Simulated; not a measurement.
# N_i (6-fold void) in AlN (F-43m), charge +1, part 2 of 2

Aim: the structure, spin and electronic states of N_i (6-fold void) in AlN (F-43m) with charge +1. The model is a cell of 54 host atoms with 1 N put in.

Plane-wave PAW DFT, r2SCAN; relaxation and single points of a defect supercell at fixed charge in a uniform background.

So far. Step 2 (Relaxing the atoms, r2SCAN): Among the atoms that came to bonding distance: N2–N55 1.27 Å (from 1.81).

**3. Single point on the relaxed structure**

Level of this step: plane-wave PAW DFT, r2SCAN; single point of a charged defect supercell on the structure relaxed with r2SCAN; PAW set soft_1.

Defect states can disperse in a cell of this size, so the energy is taken again at a 2×2×2 shifted mesh, on the relaxed structure. This run also reports how far each state near the gap is spread, and the spin density at the nuclei.

The sampling is now a 2×2×2 shifted mesh.

qp1_M2.point/input.yaml

```yaml
crystal:
  checkpoint: "../qp1_M2.relax.run"
  host: checkpoint
total_charge: 1
basis:
  ecutwfc: 500
  xc_grid: 2
hamiltonian:
  xc: r2scan
  pseudopotentials: { kind: paw, paw: { folder: soft_1 } }
kpoints:
  mp_grid: { grid: [2, 2, 2], shift: [0.5, 0.5, 0.5] }
magnetization:
  spin_polarized: true
  initial_magnetization: 2
  spin_locking: { lock_magnetization: hard }
scf:
  occupations: { method: fermi_dirac, width: 0.01 }
  max_iter: 100
output:
  forces: true
  eigenvalues: true
  charged_corrections:
    epsilon: 4.64
    static_epsilon: 8.51
    defect_position: [0.875, 0.208333, 0.208333]
  eigenstates: { localisation: true }
  populations: true
  efg: {}
checkpoint:
  read: "../qp1_M2.relax.run"
  write: "../qp1_M2.point.run"
  compress: false
  write_wavefunctions: false
  write_every: 100000
```

Run with:

```bash
$ dft run input.yaml --threads 4 --pin off --max-ram 7536MiB --backend cpu --events-out ev --progress --plain --runs-dir out
```

Numbers of over 12 decimals in the logs are rounded to 6 here.

Output:

```text
[...]
crystal.checkpoint: the structure is that of <dir>, a `relax` run, at its step 12: its result, under r2scan at a charge of 1 e; 55 atoms read, 0 with a starting moment; crystal.structure_sha256 for this input is
[...]
Crystal: 55 atoms, lattice volume = 563.102 Å³
Basis set: ecut = 500 eV, 14331 PW (Γ), exchange–correlation on 144×144×144 points (8 copies of the dense FFT grid, shifted against one another)
Bands: 166, of which v1, the nominal top of the filled ones, is band 110 counted from 1 (109 counted from 0)
Symmetry: 1 space group operations
[...]
k-points: 4 of 8 (time reversal used)
[...]
Stability of the state it starts from, as read at its close in the collinear treatment: not read, because the mixer in use, unlike msr1, does not test its closes by its own steps (another_mixer); its run was given moments
Starting moments: Σ|m| = 2 μB on 55 of 55 sites; this step starts from the density that it was given
[...]
SCF iter   9: F=-25456.358463 eV  HF=-25456.358463 eV  |F-HF|=5.62e-9  |Δ(HF+E_count)|=   5.27e-8  Δρ=1.90e-6 (↑1.87e-6 ↓1.90e-6)  dr2=5.37e-8  dr2_τ=7.68e-10  dr2_m=4.05e-10  M=2.000 μB ∫|m|=2.141 μB  ethr=4.55e-11  ⟨swp⟩=14.0  Hψ=7114  notcnv=0
SCF 1 converged in 9 iterations: F = -25456.358463 eV  dr2 = 5.37e-8
[...]
this state was not tested for a lower state beside it, because the mixer in use, unlike msr1, does not test its closes by its own steps (another_mixer; see scf.mixing.algorithm and scf.lower_state_search)
SCF converged after 9 iterations
Magnetization: 2.0000 μB (111.0000 up, 109.0000 down)
Absolute magnetization: 2.1431 μB (∫|ρ↑−ρ↓|, with the PAW one-centre terms)
[...]
Per-site moments (μB) at R_I (Å): [(0.00864321, 0.759045), (0.391764, 0.524639), (0.00918162, 0.758200), [... 52 left out ...]
Free energy (F): -25456.358463 eV
[...]
Internal energy: -25456.358463 eV  (E = F + TS)
E sigma→0 (E₀):  -25456.358463 eV
Fermi energy:    8.745499 (↑ 9.408237, ↓ 8.248853) eV
[...]
--- Forces (eV/Å), atoms counted from 1 ---
  atom   1  Al     0.04303161     0.10404217     0.09737192
  atom   2  N     -0.28419311    -0.07486128    -0.07317090
  atom   3  Al    -0.01504061     0.03131746     0.10606893
  [... 3 atoms left out ...]
  atom   7  Al    -0.01042529     0.10276631     0.03434105
  [... 30 atoms left out ...]
  atom  38  N      0.00859451    -0.06753526    -0.06818966
  atom  39  Al     0.01210856     0.01806238     0.03690069
  atom  40  N     -0.03332764    -0.07241591    -0.07739516
  [... 2 atoms left out ...]
  atom  43  Al     0.01217848     0.03461050     0.01780324
  atom  44  N     -0.03904007    -0.07317644    -0.07414501
  atom  45  Al     0.05069857     0.04655276     0.04130222
  [... 9 atoms left out ...]
  atom  55  N      0.28105182     0.04991037     0.04741645
  max |Σ_I F_I| component: 5.33e-2 eV/Å
--- PAW observables at the nuclei: V_zz in 10²¹ V/m², potentials from the cell's mean, atoms counted from 1 ---
  [... 2 lines on atoms farther from the defect left out ...]
  atom   2  N  V_zz =    -3.334710   η = 0.7707   by run symmetry: allowed
            electrostatic potential = -514.666247 V   contact ρ = 1414.027371 e/Å³   contact ρ_s (e/Å³): all electrons +0.766880, valence +1.807106
  atom   3  Al V_zz =    +3.782986   η = 0.1785   by run symmetry: allowed
[...]
atom   7  Al V_zz =    +3.774727   η = 0.1767   by run symmetry: allowed
[...]
atom  38  N  V_zz =    +0.447023   η = 0.9372   by run symmetry: allowed
[...]
atom  39  Al V_zz =    -0.445109   η = 0.4710   by run symmetry: allowed
[...]
atom  40  N  V_zz =    -1.333187   η = 0.6202   by run symmetry: allowed
[...]
atom  43  Al V_zz =    -0.443839   η = 0.4639   by run symmetry: allowed
[...]
atom  44  N  V_zz =    -1.336952   η = 0.6191   by run symmetry: allowed
[...]
atom  45  Al V_zz =    -0.374839   η = 0.6402   by run symmetry: allowed
[...]
atom  55  N  V_zz =    -3.371887   η = 0.7647   by run symmetry: allowed
[...]
--- Charged-cell corrections in eV (Makov–Payne, q = +1.000 e, ε = 4.640 of the electrons, 8.510 with the ions) ---
[...]
E_corr1          = +0.542727  (monopole, q²α_M/2εL)
  F Makov-Payne    = n/a  (the rows are of the electrons' constant alone; dft place-levels tells what screens the charge)
[...]
--- Band table (eV; the first three rows and the last of 8) ---
[...]
[... further k-points left out ...]
--- Löwdin populations: 55 sites ---
  site symbol       q [e]    m [muB]
     0     Al      1.8476    -0.0044
     1      N      5.3515     0.8800
     2     Al      1.8493    -0.0029
  [... 3 atoms left out ...]
     6     Al      1.8494    -0.0028
  [... 30 atoms left out ...]
    37      N      6.0349    -0.0026
    38     Al      1.8683    -0.0008
    39      N      6.0473     0.0302
  [... 2 atoms left out ...]
    42     Al      1.8684    -0.0009
    43      N      6.0473     0.0303
    44     Al      1.8599    -0.0017
  [... 9 atoms left out ...]
    54      N      5.3542     0.8736
  spilling = 0.007938 (of n_electrons = 220.000000)
```

The job ended after 2.1 min (4 threads of Intel Xeon Platinum 8259CL at 2.50GHz (Skylake/Cascade Lake), shared host; peak memory 3 GiB).

The column dr2 measures how far the density is from self-consistency, as an energy; F and HF (Harris–Foulkes) agree once it is small.

Under r2SCAN at a 2×2×2 shifted mesh the largest force component on this structure is 0.28 eV/Å, so it isn't at rest in these settings.

From eigenstates.tsv, first k-point; energies on the run's zero. The participation number counts the atoms that a state is spread over, of 55; bands count from 0.

| spin | band | energy (eV) | occupation | participation | largest share on | share |
| --- | --- | --- | --- | --- | --- | --- |
| down | 103 | 6.453 | 1.00 | 28.3 | N10 | 0.08 |
| down | 104 | 6.482 | 1.00 | 31.7 | N14 | 0.05 |
| down | 105 | 6.535 | 1.00 | 32.2 | N26 | 0.04 |
| down | 106 | 6.548 | 1.00 | 33.8 | N18 | 0.05 |
| down | 107 | 6.774 | 1.00 | 27.8 | N10 | 0.06 |
| down | 108 | 6.775 | 1.00 | 27.6 | N26 | 0.06 |
| down | 109 | 9.721 | 0.00 | 3.2 | N55 | 0.51 |
| down | 110 | 9.732 | 0.00 | 3.2 | N2 | 0.52 |
| down | 111 | 11.672 | 0.00 | 42.5 | Al1 | 0.05 |
| down | 112 | 11.870 | 0.00 | 45.9 | Al19 | 0.05 |
| down | 113 | 11.932 | 0.00 | 45.5 | Al17 | 0.04 |
| up | 105 | 6.501 | 1.00 | 29.9 | N30 | 0.06 |
| up | 106 | 6.528 | 1.00 | 32.4 | N46 | 0.05 |
| up | 107 | 6.759 | 1.00 | 26.7 | N22 | 0.06 |
| up | 108 | 6.764 | 1.00 | 26.8 | N10 | 0.07 |
| up | 109 | 7.494 | 1.00 | 4.3 | N55 | 0.41 |
| up | 110 | 7.511 | 1.00 | 4.5 | N2 | 0.40 |
| up | 111 | 11.659 | 0.00 | 42.5 | Al1 | 0.05 |
| up | 112 | 11.855 | 0.00 | 46.2 | Al19 | 0.05 |
| up | 113 | 11.918 | 0.00 | 45.4 | Al17 | 0.05 |
| up | 114 | 12.185 | 0.00 | 51.3 | Al19 | 0.03 |
| up | 115 | 12.556 | 0.00 | 47.9 | Al1 | 0.04 |

Under r2SCAN at the first k-point of a 2×2×2 shifted mesh, the highest filled state is spin up, spread over 5 of 55 atoms, and the lowest empty one, 2.21 eV above it, is spin down, spread over 3 of 55 atoms.

Löwdin populations of the atoms near the centre, and their excess over far atoms of the same element, which can also hold differences between inequivalent host sites (the log counts sites from 0):

| atom | distance from the centre (Å) | electrons | excess |
| --- | --- | --- | --- |
| N55 | 1.21 | 5.354 | -0.686 |
| N44 | 1.87 | 6.047 | 0.008 |
| Al45 | 1.88 | 1.860 | -0.017 |
| N40 | 1.88 | 6.047 | 0.007 |
| Al7 | 1.91 | 1.849 | -0.027 |
| Al3 | 1.92 | 1.849 | -0.027 |
| N2 | 2.38 | 5.351 | -0.688 |
| N38 | 2.82 | 6.035 | -0.005 |

The largest moments in the atoms' spheres: N2 0.39, N55 0.39, N8 0.03, N4 0.03, N14 0.03, N32 0.03 μB.

Isotropic hyperfine couplings from the contact spin densities (Fermi contact term with core polarisation, no dipolar part), the largest:

| atom | isotope | distance from the centre (Å) | contact spin density (e/Å³) | A (MHz) |
| --- | --- | --- | --- | --- |
| Al19 | 27Al | 3.84 | 0.313 | 27.0 |
| Al7 | 27Al | 1.91 | 0.303 | 26.2 |
| Al3 | 27Al | 1.92 | 0.303 | 26.1 |
| Al1 | 27Al | 3.07 | 0.278 | 24.1 |
| N2 | 14N | 2.38 | 0.767 | 18.4 |
| N55 | 14N | 1.21 | 0.761 | 18.2 |
| Al41 | 27Al | 3.60 | 0.0665 | 5.7 |
| Al49 | 27Al | 3.60 | 0.0664 | 5.7 |
| Al5 | 27Al | 4.20 | 0.0614 | 5.3 |
| Al13 | 27Al | 4.19 | 0.0614 | 5.3 |

From the caveats of place-levels on the r2SCAN run of this state at a 2×2×2 shifted mesh, each cut to its opening words:

- charge +1 (2 μB): its displacements don't fall off away from the defect: farther atoms stand 0.014 Å off the host's places
- charge +1 (2 μB): flagged: stability check not made

**4. Results**

| Quantity | Value |
| --- | --- |
| charge | +1 |
| total moment | 2.00 μB, locked in the input |
| energy gained in the first finished relaxation of this state as set up | 6.67 eV, from the start as set up |
| largest displacement from the places given at the start | 1.21 Å |
| neighbours of N55 | N 1.27, Al 1.86, Al 1.86, Al 2.57, Al 2.63, N 2.72, N 2.72, N 2.75, N 2.75 Å |
| correction by place-levels, image charge and alignment (r2SCAN) | 0.40 eV |
| highest filled state at the first k-point | spin up, spread over 5 of 55 atoms |
| lowest empty state at the first k-point | 2.21 eV above it, spin down, spread over 3 of 55 atoms |

At charge +1 the cell relaxes by 6.67 eV from its start (a figure that depends in part on that start) in its first finished relaxation; after the last one (r2SCAN) atoms stand up to 1.21 Å from the places given at the start; at the first k-point the highest filled state is spread over 5 of 55 atoms and the lowest empty one lies 2.21 eV above it. place-levels (r2SCAN) holds charge +1 at 2 μB (lowest) and 0 μB (0.73 eV over the lowest), and puts (+1/0) at 1.84 eV above the valence top, with a gap of 3.92 eV. The energy fell by 6.674 eV from the randomly displaced start; against the sites as typed, N55 ends farthest off, by 1.21 Å, once the mean shift is taken out. N55 ends 1.21 Å from where it was put, so the defect's name tells the start alone. Against a neutral run at the same places, place-levels reads the difference in charge as narrow (0.27 Å where it is widest against the cell, wide from 1.31 Å); the carrier so read can be that of either run. Limits: r2SCAN makes the gap too small and tends to spread out bound carriers; force components of up to 0.28 eV/Å remain in a run at the final settings.

[Logs are printed without paths, hosts, clocks, repeated set-up lines and the standing remarks that a program may print on its own settings, such as how far it seeks lower states.]

[Hosts, paths, dates, database ids (printed as entryN), source tags and the programs' standing remarks are cut or masked in the printed files.]

[A defect's name tells the site on which it was built; relaxed atoms can leave that site.]

[For some hosts the program warned that the k-mesh of the response run may be too coarse for force constants and the static dielectric constant; such warnings are not shown here.]
